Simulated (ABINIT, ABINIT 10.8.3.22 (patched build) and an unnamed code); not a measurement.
## Do two plane-wave codes agree on BeSe (F-43m)?

Wanted: a cross-check of GW on BeSe (F-43m) between programs and kinds of potentials.

Calculated with ABINIT 10.8.3.22 (patched build) and the unnamed code; PBE and many-body steps on it, plane waves.

The database entry behind the starting cell differs from later determinations by our own check (about 1.3 % short), so it need not match the best structure at ambient conditions.

### 1. The structure

The structure is cubic, space group F-43m (No. 216). Conventional cell: a = 5.070 Å, b = 5.070 Å, c = 5.070 Å, α = 90.00°, β = 90.00°, γ = 90.00°. Be has 4 Se at 2.20 Å nearest. Se has 4 Be at 2.20 Å nearest. Farther neighbours and most contacts between anions are not listed.

The cell and positions come from the Crystallography Open Database and are kept as given unless a step says otherwise.

### 2. Empty states on the mesh, 4×4×4 mesh, 91 bands

This step: ABINIT 10.8.3.22 (patched build); DFT, PBE, plane waves, norm-conserving pseudopotentials.

The sums over transitions need many empty states on a uniform mesh; this step solves for them.

run.abi reads:

```
acell 3*1.0 Angstrom
rprim 
  0.000000000000 2.535000000000 2.535000000000
  2.535000000000 -0.000000000000 2.535000000000
  2.535000000000 2.535000000000 -0.000000000000
ntypat 2
znucl 4 34
natom 2
typat 1 2
xred 
  0.000000000000 0.000000000000 0.000000000000
  0.250000000000 0.250000000000 0.250000000000
pp_dirpath "pseudos"
pseudos "Be.upf, Se.upf"
ecut 39
ngkpt 4 4 4
nshiftk 1
shiftk 0 0 0
kptopt 1
chksymbreak 0
iscf -2
irdden 1
istwfk *1
nband 91
nbdbuf 8
tolwfr 1e-09
nstep 60
prtvol 0
indata_prefix "in"
outdata_prefix "out"
tmpdata_prefix "tmp"
```

Run with:

```sh
abinit run.abi > log
```

Numbers of over 12 decimals in the logs are rounded to 6 here.

Output:

```text
.Version 10.8.3.22 of ABINIT. v10.8.2 released Aug 2026.

 Symmetries : space group F-4 3 m (#216); Bravais cF (face-center cubic)
[... echo of the input left out ...]
== DATASET  1 ==================================================================
-   mpi_nproc: 1, omp_nthreads: -1 (-1 if OMP is not activated)

--- !DatasetInfo
iteration_state: {dtset: 1, }
dimensions: {natom: 2, nkpt: 8, mband: 91, nsppol: 1, nspinor: 1, nspden: 1, mpw: 2637, }
cutoff_energies: {ecut:  39.0, pawecutdg:  -1.0, }
[...]
3.40778    3.40778    3.43619    3.43619    3.43619    3.61448    3.61448    3.61765
   3.61765    3.61765    3.70967    3.70967    3.70967    3.82216    3.82365    3.82843
   3.82917    3.83013    3.84854
 prteigrs : prtvol=0 or 1, do not print more k-points.

== END DATASET(S) ==============================================================
================================================================================

 -outvars: echo values of variables after computation  --------
            nband          91
             nkpt           8
          spgroup         216
 [... the other variables as echoed above ...]

 Calculation completed.
```

Wall time 43 s (1 MPI rank of Intel Xeon Platinum 8375C at 2.90GHz (Ice Lake), shared host); peak memory 0.09 GiB.

This step gave:

* gap: 2.536 eV
* k of the valence top: 0, 0, 0
* k of the conduction bottom: 0.5, 0.5, 0
* least direct gap: 4.698 eV
* k points computed: 8
* lowest point of the top converged band, above the valence top: 89.3829 eV

On this mesh the gap is 2.536 eV.

The density comes from a self-consistent run that is not shown.

### 3. Screening, 4×4×4 mesh, 40 bands, screening to 114.3 eV

The RPA dielectric matrix is built and inverted for each q.

This step: RPA screening on PBE, plane waves, norm-conserving pseudopotentials.

Changes to run.abi since step 2:

```diff
@@ -20,10 +20,11 @@
 chksymbreak 0
-iscf -2
-irdden 1
 istwfk *1
-nband 91
-nbdbuf 8
-tolwfr 1e-09
-nstep 60
-prtvol 0
+occopt 1
+irdwfk 1
+optdriver 3
+nband 40
+ecuteps 4.2
+inclvkb 2
+awtr 1
+symchi 1
 indata_prefix "in"
```

Run with:

```sh
abinit run.abi > log
```

Output:

```text
.Version 10.8.3.22 of ABINIT. v10.8.2 released Aug 2026.

 Symmetries : space group F-4 3 m (#216); Bravais cF (face-center cubic)
[... echo of the input left out ...]
== DATASET  1 ==================================================================
-   mpi_nproc: 1, omp_nthreads: -1 (-1 if OMP is not activated)

--- !DatasetInfo
iteration_state: {dtset: 1, }
dimensions: {natom: 2, nkpt: 8, mband: 40, nsppol: 1, nspinor: 1, nspden: 1, mpw: 2637, }
cutoff_energies: {ecut:  39.0, pawecutdg:  -1.0, }
electrons: {nelect:   2.00000000E+01, charge:   0.00000000E+00, occopt:   1.00000000E+00, tsmear:   1.00000000E-02, }

 SCREENING: Calculation of the susceptibility and dielectric matrices

 Based on a program developped by R.W. Godby, V. Olevano, G. Onida, and L. Reining.
 Incorporated in ABINIT by V. Olevano, G.-M. Rignanese, and M. Torrent.
.Using double precision arithmetic ; gwpc =  8

[... cell and pseudopotentials left out ...]
--------------------------------------------------------------------------------

 ==== K-mesh for the wavefunctions ====
 Number of points in the irreducible wedge :     8
[... list of points left out ...]
 Together with 24 symmetry operations and time-reversal symmetry
 yields    64 points in the full Brillouin Zone.

 ==== Q-mesh for the screening function ====
 Number of points in the irreducible wedge :     8
[... list of points left out ...]
 Together with 24 symmetry operations and time-reversal symmetry
 yields    64 points in the full Brillouin Zone.

 setmesh: FFT mesh size selected  =    25x   25x   25
          total number of points  =        15625

 vcoul_init : cutoff-mode = AUXILIARY_FUNCTION
 q-points for optical limit:   1
     1)      0.000010    0.000020    0.000030

- screening: taking advantage of time-reversal symmetry
- Maximum band index for partially occupied states nbvw = 10
- Remaining bands to be divided among processors   nbcw = 30
- Number of bands treated by each node ~30

 Number of electrons calculated from density =   20.0000; Expected =   20.0000
 average of density, n =  0.090964
 r_s =    1.3794
 omega_plasma =   29.0931 [eV]

 calculating chi0 at frequencies [eV] :
  1    0.000000E+00    0.000000E+00
  2    0.000000E+00    2.909312E+01

--------------------------------------------------------------------------------
  q-point number  1        q = ( 0.000000, 0.000000, 0.000000) [r.l.u.]
--------------------------------------------------------------------------------
[... chi0 elements left out ...]
 For q-point:  0.000010 0.000020 0.000030
  dielectric constant =   6.8958
  dielectric constant without local fields =   7.8753

  Average fulfillment of the sum rule on Im[epsilon] for q-point    1 :     40.19  [%]
[... wings left out ...]
  q-point number  2        q = ( 0.250000, 0.000000, 0.000000) [r.l.u.]
--------------------------------------------------------------------------------
[... chi0 elements left out ...]
  Average fulfillment of the sum rule on Im[epsilon] for q-point    2 :     51.61  [%]

 [... 6 further q-points ...]
```

It took 12 s on 1 MPI rank; peak memory 0.16 GiB.

This step gave:

| Item | Value |
| --- | --- |
| ε∞ with local fields, on this mesh, along the program's q direction | 6.896 |
| the same without local fields | 7.875 |
| plasma frequency | 29.09 eV |
| plane waves in the screening matrix | 89 |

Local fields lower ε∞ by 12 %. On a Γ-centred mesh this coarse the value itself is usually too large, while a short band sum pulls it down.

### 4. ABINIT, norm-conserving, Godby-Needs plasmon pole

The self-energy is evaluated for the states that the input lists, and the levels follow from it, in one-shot runs by the linearised quasiparticle equation.

This step: G0W0 on PBE, plane waves, norm-conserving pseudopotentials.

Changes to run.abi since step 3:

```diff
@@ -23,8 +23,17 @@
 irdwfk 1
-optdriver 3
+optdriver 4
 nband 40
+gwcalctyp 0
+ecutsigx 39
+symsigma 1
+nkptgw 2
+kptgw 
+  0.0000000000 0.0000000000 0.0000000000
+  0.5000000000 0.5000000000 0.0000000000
+bdgw 
+  8 14
+  9 12
 ecuteps 4.2
-inclvkb 2
-awtr 1
-symchi 1
+irdscr 1
+ppmodel 1
 indata_prefix "in"
```

Run with:

```sh
abinit run.abi > log
```

Output:

```text
.Version 10.8.3.22 of ABINIT. v10.8.2 released Aug 2026.

 Symmetries : space group F-4 3 m (#216); Bravais cF (face-center cubic)
[... echo of the input left out ...]
== DATASET  1 ==================================================================
-   mpi_nproc: 1, omp_nthreads: -1 (-1 if OMP is not activated)

--- !DatasetInfo
iteration_state: {dtset: 1, }
dimensions: {natom: 2, nkpt: 8, mband: 40, nsppol: 1, nspinor: 1, nspden: 1, mpw: 2637, }
cutoff_energies: {ecut:  39.0, pawecutdg:  -1.0, }
electrons: {nelect:   2.00000000E+01, charge:   0.00000000E+00, occopt:   1.00000000E+00, tsmear:   1.00000000E-02, }

 SIGMA: Calculation of the GW corrections

 Based on a program developped by R.W. Godby, V. Olevano, G. Onida, and L. Reining.
 Incorporated in ABINIT by V. Olevano, G.-M. Rignanese, and M. Torrent.
.Using double precision arithmetic ; gwpc =  8

[... cell and pseudopotentials left out ...]
--------------------------------------------------------------------------------

 ==== K-mesh for the wavefunctions ====
 Number of points in the irreducible wedge :     8
[... list of points left out ...]
 Together with 24 symmetry operations and time-reversal symmetry
 yields    64 points in the full Brillouin Zone.

 ==== Q-mesh for screening function ====
 Number of points in the irreducible wedge :     8
[... list of points left out ...]
 Together with 24 symmetry operations and time-reversal symmetry
 yields    64 points in the full Brillouin Zone.

 vcoul_init : cutoff-mode = AUXILIARY_FUNCTION
 q-points for optical limit:   1
     1)      0.000010    0.000020    0.000030
 setmesh: FFT mesh size selected  =    40x   40x   40
          total number of points  =        64000

 Number of electrons calculated from density =   20.0000; Expected =   20.0000
 average of density, n =  0.090964
 r_s =    1.3794
 omega_plasma =   29.0931 [eV]

 === KS Band Gaps ===
  >>>> For spin  1
   Minimum direct gap =   4.6980 [eV], located at k-point      :   0.0000  0.0000  0.0000
   Fundamental gap    =   2.5364 [eV], Top of valence bands at :   0.0000  0.0000  0.0000
                                       Bottom of conduction at :   0.5000  0.5000  0.0000
 SIGMA fundamental parameters:
 PLASMON POLE MODEL  1
 number of plane-waves for SigmaX                 2637
 number of plane-waves for SigmaC and W             89
 number of plane-waves for wavefunctions          2637
 number of bands                                    40
 number of independent spin polarizations            1
 number of spinorial components                      1
 number of k-points in IBZ                           8
 number of q-points in IBZ                           8
 number of symmetry operations                      24
 number of k-points in BZ                           64
 number of q-points in BZ                           64
 number of frequencies for dSigma/dE                 9
 frequency step for dSigma/dE [eV]                0.25
 number of omega for Sigma on real axis              0
 max omega for Sigma on real axis  [eV]           0.00
 zcut for avoiding poles [eV]                     0.10

 EPSILON^-1 parameters (SCR file):
 dimension of the eps^-1 matrix on file             89
 dimension of the eps^-1 matrix used                89
 number of plane-waves for wavefunctions          2637
 number of bands                                    40
 number of q-points in IBZ                           8
 number of frequencies                               2
 number of real frequencies                          1
 number of imag frequencies                          1

 matrix elements of self-energy operator (all in [eV])

 Perturbative Calculation

--- !SelfEnergy_ee
iteration_state: {dtset: 1, }
kpoint     : [   0.000,    0.000,    0.000, ]
spin       : 1
KS_gap     :    4.698
QP_gap     :    6.422
Delta_QP_KS:    1.724
data: !SigmaeeData |
     Band     E0 <VxcDFT>   SigX SigC(E0)      Z dSigC/dE  Sig(E)    E-E0       E
        8   4.095 -14.348 -18.023   2.201   0.813  -0.230 -15.546  -1.199   2.896
        9   4.095 -14.348 -18.023   2.201   0.813  -0.230 -15.546  -1.199   2.896
       10   4.095 -14.348 -18.023   2.201   0.813  -0.230 -15.546  -1.199   2.896
       11   8.793 -12.390  -7.761  -3.988   0.820  -0.219 -11.864   0.526   9.318
       12   9.119 -10.924  -5.780  -3.957   0.817  -0.224  -9.954   0.969  10.088
       13   9.119 -10.924  -5.780  -3.957   0.817  -0.224  -9.954   0.969  10.088
       14   9.119 -10.924  -5.780  -3.957   0.817  -0.224  -9.954   0.969  10.088

--- !SelfEnergy_ee
iteration_state: {dtset: 1, }
kpoint     : [   0.500,    0.500,    0.000, ]
spin       : 1
KS_gap     :    5.347
QP_gap     :    7.062
Delta_QP_KS:    1.715
data: !SigmaeeData |
     Band     E0 <VxcDFT>   SigX SigC(E0)      Z dSigC/dE  Sig(E)    E-E0       E
        9   1.285 -12.815 -17.053   2.689   0.799  -0.251 -14.053  -1.238   0.047
       10   1.285 -12.815 -17.053   2.689   0.799  -0.251 -14.053  -1.238   0.047
       11   6.631  -9.438  -5.262  -3.601   0.829  -0.206  -8.961   0.477   7.108
       12   8.295 -10.266  -5.601  -3.736   0.824  -0.213  -9.500   0.766   9.061

== END DATASET(S) ==============================================================
================================================================================

 -outvars: echo values of variables after computation  --------
           etotal      0.0000000000E+00
            nband          40
             nkpt           8
          spgroup         216
 [... the other variables as echoed above ...]

 Calculation completed.
```

Run time: 4.7 s. Hardware: 1 MPI rank; peak memory 0.19 GiB.

This step gave:

* G0W0 gap on the points computed: 4.212 eV
* starting gap on the mesh: 2.536 eV
* k of the valence top: 0, 0, 0
* k of the conduction bottom: 0.5, 0.5, 0
* Z at the valence top: 0.813
* Z at the conduction bottom: 0.829
* least direct G0W0 gap on the computed points: 6.422 eV

The gap on the mesh goes from 2.54 eV to 4.21 eV, a correction of +1.68 eV.

### 5. Screening, 4×4×4 mesh, 40 bands, screening to 114.3 eV

This step: RPA screening on PBE, plane waves, norm-conserving pseudopotentials.

Changes to run.abi since step 4:

```diff
@@ -23,17 +23,14 @@
 irdwfk 1
-optdriver 4
+optdriver 3
 nband 40
-gwcalctyp 0
-ecutsigx 39
-symsigma 1
-nkptgw 2
-kptgw 
-  0.0000000000 0.0000000000 0.0000000000
-  0.5000000000 0.5000000000 0.0000000000
-bdgw 
-  8 14
-  9 12
 ecuteps 4.2
-irdscr 1
-ppmodel 1
+inclvkb 2
+awtr 1
+symchi 1
+gwcalctyp 2
+nfreqre 16
+freqremax 40 eV
+nfreqim 8
+spmeth 1
+nomegasf 120
 indata_prefix "in"
```

Run with:

```sh
abinit run.abi > log
```

Output:

```text
.Version 10.8.3.22 of ABINIT. v10.8.2 released Aug 2026.

 Symmetries : space group F-4 3 m (#216); Bravais cF (face-center cubic)
[... echo of the input left out ...]
== DATASET  1 ==================================================================
-   mpi_nproc: 1, omp_nthreads: -1 (-1 if OMP is not activated)

--- !DatasetInfo
iteration_state: {dtset: 1, }
dimensions: {natom: 2, nkpt: 8, mband: 40, nsppol: 1, nspinor: 1, nspden: 1, mpw: 2637, }
cutoff_energies: {ecut:  39.0, pawecutdg:  -1.0, }
electrons: {nelect:   2.00000000E+01, charge:   0.00000000E+00, occopt:   1.00000000E+00, tsmear:   1.00000000E-02, }

 SCREENING: Calculation of the susceptibility and dielectric matrices

 Based on a program developped by R.W. Godby, V. Olevano, G. Onida, and L. Reining.
 Incorporated in ABINIT by V. Olevano, G.-M. Rignanese, and M. Torrent.
.Using double precision arithmetic ; gwpc =  8

[... cell and pseudopotentials left out ...]
--------------------------------------------------------------------------------

 ==== K-mesh for the wavefunctions ====
 Number of points in the irreducible wedge :     8
[... list of points left out ...]
 Together with 24 symmetry operations and time-reversal symmetry
 yields    64 points in the full Brillouin Zone.

 ==== Q-mesh for the screening function ====
 Number of points in the irreducible wedge :     8
[... list of points left out ...]
 Together with 24 symmetry operations and time-reversal symmetry
 yields    64 points in the full Brillouin Zone.

 setmesh: FFT mesh size selected  =    25x   25x   25
          total number of points  =        15625

 vcoul_init : cutoff-mode = AUXILIARY_FUNCTION
 q-points for optical limit:   1
     1)      0.000010    0.000020    0.000030

- screening: taking advantage of time-reversal symmetry
- Maximum band index for partially occupied states nbvw = 10
- Remaining bands to be divided among processors   nbcw = 30
- Number of bands treated by each node ~30

 Number of electrons calculated from density =   20.0000; Expected =   20.0000
 average of density, n =  0.090964
 r_s =    1.3794
 omega_plasma =   29.0931 [eV]

 calculating chi0 at frequencies [eV] :
  1    0.000000E+00    0.000000E+00
  2    2.666667E+00    0.000000E+00
  3    5.333333E+00    0.000000E+00
[...]
23    0.000000E+00    7.409512E+01
 24    0.000000E+00    1.043267E+02

--------------------------------------------------------------------------------
  q-point number  1        q = ( 0.000000, 0.000000, 0.000000) [r.l.u.]
--------------------------------------------------------------------------------
[... chi0 elements left out ...]
  [... further frequencies ...]

 No. of calculated frequencies >  15, stop printing
 For q-point:  0.000010 0.000020 0.000030
  dielectric constant =   6.9780
  dielectric constant without local fields =   7.9771

  Average fulfillment of the sum rule on Im[epsilon] for q-point    1 :     40.19  [%]
[... wings left out ...]
  q-point number  2        q = ( 0.250000, 0.000000, 0.000000) [r.l.u.]
--------------------------------------------------------------------------------
[... chi0 elements left out ...]
  [... further frequencies ...]

 No. of calculated frequencies >  15, stop printing
  Average fulfillment of the sum rule on Im[epsilon] for q-point    2 :     51.61  [%]

 [... 6 further q-points ...]
```

Run time: 17 s. Hardware: 1 MPI rank; peak memory 0.17 GiB.

This step gave:

```
ε∞ with local fields, on this mesh, along the program's q direction : 6.978
the same without local fields                                       : 7.977
plasma frequency                                                    : 29.09 eV
plane waves in the screening matrix                                 : 89
```

(Continued in part 2 of 2.)

[Paths, hosts, dates, memory and timing lines, banners, echoed tables and standing remarks are left out of the program output.]

[Logs are printed without paths, hosts, clocks, repeated set-up lines and the standing remarks that a program may print on its own settings, such as how far it seeks lower states.]

[Runs of the session that timed out or met a known fault of the program may be left out.]

[Hosts, paths, dates, database ids (printed as entryN), source tags and the programs' standing remarks are cut or masked in the printed files.]

[G0W0 gaps are taken among the corrected bands and points alone; a level outside them can change the order at an edge.]

[Where the unnamed code stands beside ABINIT at settings called matched, ABINIT's density can come from a denser mesh and the files from another edition; pairs whose starting gaps differed by over 0.03 eV were left out, so agreement reads better than it is.]
